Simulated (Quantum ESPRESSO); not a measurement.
# NiPSe3: which magnetic order is lowest

Aim: find out which collinear order of NiPSe3 costs least.

Main program and level: Quantum ESPRESSO 7.5; LDA with U = 6 eV on Ni d (ortho-atomic projectors); plane waves with GBRV 1.5 LDA potentials, no spin-orbit coupling.

### Step 1. Starting point

Symmetry: C2/m, No. 12, monoclinic system. Conventional cell: a = 6.160 Å, b = 10.677 Å, c = 6.932 Å, α = 90.00°, β = 107.18°, γ = 90.00°. Nearest to Ni lie 6 Se at 2.50 to 2.51 Å. Nearest to P lie 1 P at 2.24 Å and 3 Se at 2.25 Å. Nearest to Se lie 1 P at 2.25 Å and 2 Ni at 2.50 Å. Nearest to Se lie 1 P at 2.25 Å and 2 Ni at 2.50 to 2.51 Å. Farther neighbours and most contacts between anions are not listed.

As a file:

```cif
data_structure
_symmetry_space_group_name_H-M 'C2/m'
_symmetry_Int_Tables_number 12
_cell_length_a 6.1604
_cell_length_b 10.6768
_cell_length_c 6.9323
_cell_angle_alpha 90.000
_cell_angle_beta 107.179
_cell_angle_gamma 90.000
_cell_volume 435.62
loop_
_atom_site_label
_atom_site_type_symbol
_atom_site_symmetry_multiplicity
_atom_site_Wyckoff_symbol
_atom_site_fract_x
_atom_site_fract_y
_atom_site_fract_z
_atom_site_occupancy
Ni1 Ni 4 g 0.50000 0.16665 0.00000 1
P1 P 4 i 0.94359 0.00000 0.83080 1
Se1 Se 4 i 0.28155 0.00000 0.76885 1
Se2 Se 8 j 0.24361 0.32085 0.76895 1
```

The cell comes from Materials Project 2023-11-01, a database of computed structures, and need not be the stable phase.

### Step 2. Start 1: ferro ++

The signs are those of the starting moments on the seeded atoms, the atoms that are given a moment.

pw.in reads:

```
&CONTROL
  calculation = 'scf'
  prefix = 'pwscf'
  outdir = './tmp'
  pseudo_dir = './pseudo'
  disk_io = 'nowf'
/
&SYSTEM
  ibrav = 0
  nat = 10
  ntyp = 3
  ecutwfc = 40
  ecutrho = 280
  nbnd = 57
  occupations = 'smearing'
  smearing = 'fd'
  degauss = 0.00367493
  nspin = 2
  starting_magnetization(1) = 0.1111
  starting_magnetization(2) = 0
  starting_magnetization(3) = 0
/
&ELECTRONS
  conv_thr = 2d-08
  electron_maxstep = 150
  mixing_beta = 0.3
/
ATOMIC_SPECIES
Ni     58.6934 ni_lda_v1.4.uspp.F.UPF
P      30.9738 p_lda_v1.5.uspp.F.UPF
Se     78.9710 se_lda_v1.uspp.F.UPF
CELL_PARAMETERS angstrom
   3.0801810000   -5.3383960000    0.0000000000
   3.0801810000    5.3383960000    0.0000000000
  -2.0475230000    0.0000000000    6.6230390000
ATOMIC_POSITIONS crystal
Ni      0.3333510000    0.6666490000    0.0000000000
Ni      0.6666490000    0.3333510000    0.0000000000
P       0.9435870000    0.9435870000    0.8307960000
P       0.0564130000    0.0564130000    0.1692040000
Se      0.2815500000    0.2815500000    0.7688510000
Se      0.7184500000    0.7184500000    0.2311490000
Se      0.9227560000    0.5644540000    0.7689520000
Se      0.5644540000    0.9227560000    0.7689520000
Se      0.0772440000    0.4355460000    0.2310480000
Se      0.4355460000    0.0772440000    0.2310480000
K_POINTS automatic
4 4 4 0 0 0
HUBBARD {ortho-atomic}
U Ni-3d 6.0000
```

Started as:

```console
> OMP_NUM_THREADS=1 mpirun -n 4 pw.x -nk 4 -in pw.in > pw.out
```

What it wrote:

```text
Program PWSCF v.7.5 starts

     Message from routine setup:
     using ibrav=0 with symmetry is DISCOURAGED, use correct ibrav instead

     K-points division:     npool     =       4
     Subspace diagonalization in iterative solution of the eigenvalue problem:

     G-vector sticks info
     --------------------
     sticks:   dense  smooth     PW     G-vecs:    dense   smooth      PW
     Sum        2603    1503    451               116123    50317    8517

     Using Slab Decomposition

     bravais-lattice index     =            0
     lattice parameter (alat)  =      11.6469  a.u.
     unit-cell volume          =    1469.8429 (a.u.)^3
     number of atoms/cell      =           10
     number of atomic types    =            3
     number of electrons       =        82.00
     number of Kohn-Sham states=           57
     kinetic-energy cutoff     =      40.0000  Ry
     charge density cutoff     =     280.0000  Ry
     scf convergence threshold =      2.0E-08
     mixing beta               =       0.3000
     number of iterations used =            8  plain     mixing
     Exchange-correlation= SLA  PZ   NOGX NOGC
                           (   1   1   0   0   0   0   0)
     Hubbard projectors: ortho-atomic
     Hubbard parameters of DFT+U (Dudarev formulation) in eV:
     U(Ni-3d) =  6.0000

     Internal variables: lda_plus_u =T, lda_plus_u_kind = 0

     Internal variables: orbital_resolved =F, hub_pot_fix =F, apply_U = F

     celldm(1)=  11.646906  celldm(2)=   0.000000  celldm(3)=   0.000000
     celldm(4)=   0.000000  celldm(5)=   0.000000  celldm(6)=   0.000000

     crystal axes: (cart. coord. in units of alat)
               a(1) = (   0.499763  -0.866162   0.000000 )
               a(2) = (   0.499763   0.866162   0.000000 )
               a(3) = (  -0.332213   0.000000   1.074597 )

     reciprocal axes: (cart. coord. in units 2 pi/alat)
               b(1) = (  1.000473 -0.577259  0.309298 )
               b(2) = (  1.000473  0.577259  0.309298 )
               b(3) = ( -0.000000  0.000000  0.930581 )

     PseudoPot. # 1 for Ni read from file:
     ni_lda_v1.4.uspp.F.UPF
     Pseudo is Ultrasoft + core correction, Zval = 18.0
     Generated by new atomic code, or converted to UPF format
     Using radial grid of  865 points,  6 beta functions with:
                l(1) =   0
                l(2) =   0
                l(3) =   1
                l(4) =   1
                l(5) =   2
                l(6) =   2
     Q(r) pseudized with 10 coefficients,  rinner =    0.980   0.980   0.980
                                                       0.980   0.980

     PseudoPot. # 2 for P  read from file:
     p_lda_v1.5.uspp.F.UPF
     Pseudo is Ultrasoft + core correction, Zval =  5.0
     Generated by new atomic code, or converted to UPF format
     Using radial grid of  903 points,  6 beta functions with:
                l(1) =   0
                l(2) =   0
                l(3) =   1
                l(4) =   1
                l(5) =   2
                l(6) =   2
     Q(r) pseudized with  8 coefficients,  rinner =    1.300   1.300   1.300
                                                       1.300   1.300

     PseudoPot. # 3 for Se read from file:
     se_lda_v1.uspp.F.UPF
     Pseudo is Ultrasoft + core correction, Zval =  6.0
     Generated by new atomic code, or converted to UPF format
     Using radial grid of  877 points,  6 beta functions with:
                l(1) =   0
                l(2) =   0
                l(3) =   1
                l(4) =   1
                l(5) =   2
                l(6) =   2
     Q(r) pseudized with  8 coefficients,  rinner =    1.300   1.300   1.300
                                                       1.300   1.300

     atomic species   valence    mass     pseudopotential
     Ni               18.00    58.69340     Ni( 1.00)
     P                 5.00    30.97380     P ( 1.00)
     Se                6.00    78.97100     Se( 1.00)

     Starting magnetic structure
     atomic species   magnetization
     Ni              0.111
     P               0.000
     Se              0.000

      4 Sym. Ops., with inversion, found

   Cartesian axes

     site n.     atom                  positions (alat units)
         1        Ni     tau(   1) = (   0.4997635   0.2886900   0.0000000  )
         2        Ni     tau(   2) = (   0.4997635  -0.2886900   0.0000000  )
         3        P      tau(   3) = (   0.6671392  -0.0000000   0.8927709  )
         4        P      tau(   4) = (   0.0001745  -0.0000000   0.1818261  )
         5        Se     tau(   5) = (   0.0259943  -0.0000000   0.8262049  )
         6        Se     tau(   6) = (   0.6413194   0.0000000   0.2483920  )
         7        Se     tau(   7) = (   0.4877971  -0.3103475   0.8263135  )
         8        Se     tau(   8) = (   0.4877971   0.3103475   0.8263135  )
         9        Se     tau(   9) = (   0.1795165   0.3103475   0.2482835  )
        10        Se     tau(  10) = (   0.1795165  -0.3103475   0.2482835  )

     number of k points=    24  Fermi-Dirac smearing, width (Ry)=  0.0037
                       cart. coord. in units 2pi/alat
        k(    1) = (   0.0000000   0.0000000   0.0000000), wk =   0.0156250
        k(    2) = (   0.0000000   0.0000000   0.2326454), wk =   0.0312500
        k(    3) = (   0.0000000   0.0000000  -0.4652907), wk =   0.0156250
        k(    4) = (   0.2501183   0.1443148   0.0773245), wk =   0.0625000
        k(    5) = (   0.2501183   0.1443148   0.3099698), wk =   0.0625000
        [... 19 further k-points ...]

     Dense  grid:   116123 G-vectors     FFT dimensions: (  64,  64,  72)

     Smooth grid:    50317 G-vectors     FFT dimensions: (  48,  48,  54)

     Check: negative core charge=   -0.000002
     Generating pointlists ...
     new r_m :   0.1674 (alat units)  1.9496 (a.u.) for type    1
     new r_m :   0.1500 (alat units)  1.7471 (a.u.) for type    2
     new r_m :   0.1504 (alat units)  1.7512 (a.u.) for type    3

     Initial potential from superposition of free atoms

     starting charge      77.9994, renormalised to      82.0000

     STARTING HUBBARD OCCUPATIONS:

     =================== HUBBARD OCCUPATIONS ===================
     ------------------------ ATOM    1 ------------------------
     Tr[ns(  1)] (up, down, total) =   5.00000  3.00000  8.00000
     Atomic magnetic moment for atom   1 =   2.00000
     [... lines left out ...]
     ------------------------ ATOM    2 ------------------------
     Tr[ns(  2)] (up, down, total) =   5.00000  3.00000  8.00000
     Atomic magnetic moment for atom   2 =   2.00000
     [... lines left out ...]
     Number of occupied Hubbard levels =   16.0000

     Atomic wfc used for Hubbard projectors are orthogonalized

     Starting wfcs are   58 randomized atomic wfcs

     Self-consistent Calculation

     iteration #  1     ecut=    40.00 Ry     beta= 0.30
     Davidson diagonalization with overlap
     ethr =  1.00E-02,  avg # of iterations =  4.7

     =================== HUBBARD OCCUPATIONS ===================
     ------------------------ ATOM    1 ------------------------
     Tr[ns(  1)] (up, down, total) =   4.36601  0.99616  5.36217
     Atomic magnetic moment for atom   1 =   3.36985
     [... lines left out ...]
     ------------------------ ATOM    2 ------------------------
     Tr[ns(  2)] (up, down, total) =   4.36601  0.99616  5.36217
     Atomic magnetic moment for atom   2 =   3.36985
     [... lines left out ...]
     Number of occupied Hubbard levels =   10.7243

     total energy              =    -967.71394268 Ry
     estimated scf accuracy    <      25.68549535 Ry

     total magnetization       =     6.96 Bohr mag/cell
     absolute magnetization    =     7.38 Bohr mag/cell

     iteration #  2     ecut=    40.00 Ry     beta= 0.30
     Davidson diagonalization with overlap
     ethr =  1.00E-02,  avg # of iterations =  3.0

     total energy              =    -974.75790932 Ry
     estimated scf accuracy    <      25.90585079 Ry

     total magnetization       =     0.52 Bohr mag/cell
     absolute magnetization    =     0.55 Bohr mag/cell

     iteration #  3     ecut=    40.00 Ry     beta= 0.30
     Davidson diagonalization with overlap
     ethr =  1.00E-02,  avg # of iterations =  2.0

     total energy              =    -975.61127265 Ry
     estimated scf accuracy    <       3.95384430 Ry

     total magnetization       =     2.56 Bohr mag/cell
     absolute magnetization    =     2.67 Bohr mag/cell

     [... further iterations left out ...]

     iteration # 17     ecut=    40.00 Ry     beta= 0.30
     Davidson diagonalization with overlap
     ethr =  3.51E-10,  avg # of iterations =  1.0

     total energy              =    -976.39210288 Ry
     estimated scf accuracy    <       0.00000005 Ry

     total magnetization       =     4.00 Bohr mag/cell
     absolute magnetization    =     4.09 Bohr mag/cell

     iteration # 18     ecut=    40.00 Ry     beta= 0.30
     Davidson diagonalization with overlap
     ethr =  6.57E-11,  avg # of iterations =  2.5

     total energy              =    -976.39210292 Ry
     estimated scf accuracy    <       0.00000003 Ry

     total magnetization       =     4.00 Bohr mag/cell
     absolute magnetization    =     4.09 Bohr mag/cell

     iteration # 19     ecut=    40.00 Ry     beta= 0.30
     Davidson diagonalization with overlap
     ethr =  3.54E-11,  avg # of iterations =  2.5

     total energy              =    -976.39210294 Ry
     estimated scf accuracy    <       0.00000002 Ry

     total magnetization       =     4.00 Bohr mag/cell
     absolute magnetization    =     4.09 Bohr mag/cell

     iteration # 20     ecut=    40.00 Ry     beta= 0.30
     Davidson diagonalization with overlap
     ethr =  2.60E-11,  avg # of iterations =  1.9

     Magnetic moment per site  (integrated on atomic sphere of radius R)
     atom   1 (R=0.167)  charge= 16.5858  magn=  1.3530
     atom   2 (R=0.167)  charge= 16.5858  magn=  1.3530
     atom   3 (R=0.150)  charge=  2.5247  magn=  0.0284
     atom   4 (R=0.150)  charge=  2.5247  magn=  0.0284
     atom   5 (R=0.150)  charge=  3.0064  magn=  0.0939
     atom   6 (R=0.150)  charge=  3.0064  magn=  0.0939
     atom   7 (R=0.150)  charge=  3.0055  magn=  0.0943
     atom   8 (R=0.150)  charge=  3.0055  magn=  0.0943
     atom   9 (R=0.150)  charge=  3.0055  magn=  0.0943
     atom  10 (R=0.150)  charge=  3.0055  magn=  0.0943

     End of self-consistent calculation

     =================== HUBBARD OCCUPATIONS ===================
     ------------------------ ATOM    1 ------------------------
     Tr[ns(  1)] (up, down, total) =   4.93230  3.59631  8.52860
     Atomic magnetic moment for atom   1 =   1.33599
     [... lines left out ...]
     ------------------------ ATOM    2 ------------------------
     Tr[ns(  2)] (up, down, total) =   4.93230  3.59631  8.52860
     Atomic magnetic moment for atom   2 =   1.33599
     [... lines left out ...]
     Number of occupied Hubbard levels =   17.0572

     [... lines left out ...]
     the Fermi energy is     6.7707 ev

!    total energy              =    -976.39210296 Ry
     estimated scf accuracy    <          6.8E-09 Ry
     smearing contrib. (-TS)   =      -0.00006848 Ry
     internal energy E=F+TS    =    -976.39203448 Ry

     The total energy is F=E-TS. E is the sum of the following terms:
     one-electron contribution =    -804.21556099 Ry
     hartree contribution      =     434.06871561 Ry
     xc contribution           =    -257.80062602 Ry
     ewald contribution        =    -348.70158704 Ry
     Hubbard energy            =       0.25702396 Ry

     total magnetization       =     4.00 Bohr mag/cell
     absolute magnetization    =     4.09 Bohr mag/cell

     convergence has been achieved in  20 iterations

=------------------------------------------------------------------------------=
   JOB DONE.
=------------------------------------------------------------------------------=
```

Wall time 6.4 min (4 MPI ranks of Arm Neoverse N1, shared host); peak memory 1.2 GiB; 25 min of CPU time.

Spin moment in the atom's sphere by atom:

```csv
atom,spin moment in the atom's sphere (μB)
Ni1,1.35
Ni2,1.35
P3,0.03
P4,0.03
Se5,0.09
Se6,0.09
Se7,0.09
Se8,0.09
Se9,0.09
Se10,0.09
```

Read from the output:

| Item | Value |
| --- | --- |
| smearing term TS | 9.32e-4 eV |
| magnetization | 3.997 μB |
| absolute magnetization | 4.088 μB |
| final state | ferromagnetic |

(Continued in part 2 of 2.)

[Logs and program files are shortened in this print: banners, set-up blocks, solver, clock and traceback lines can be left out without a mark of their own.]

[Logs are printed without paths, hosts, clocks, repeated set-up lines and the standing remarks that a program may print on its own settings, such as how far it seeks lower states.]

[Hosts, paths, dates, database ids (printed as entryN), source tags and the programs' standing remarks are cut or masked in the printed files.]

[Where a cell is said to come from a database of computed structures, the database is the Materials Project.]
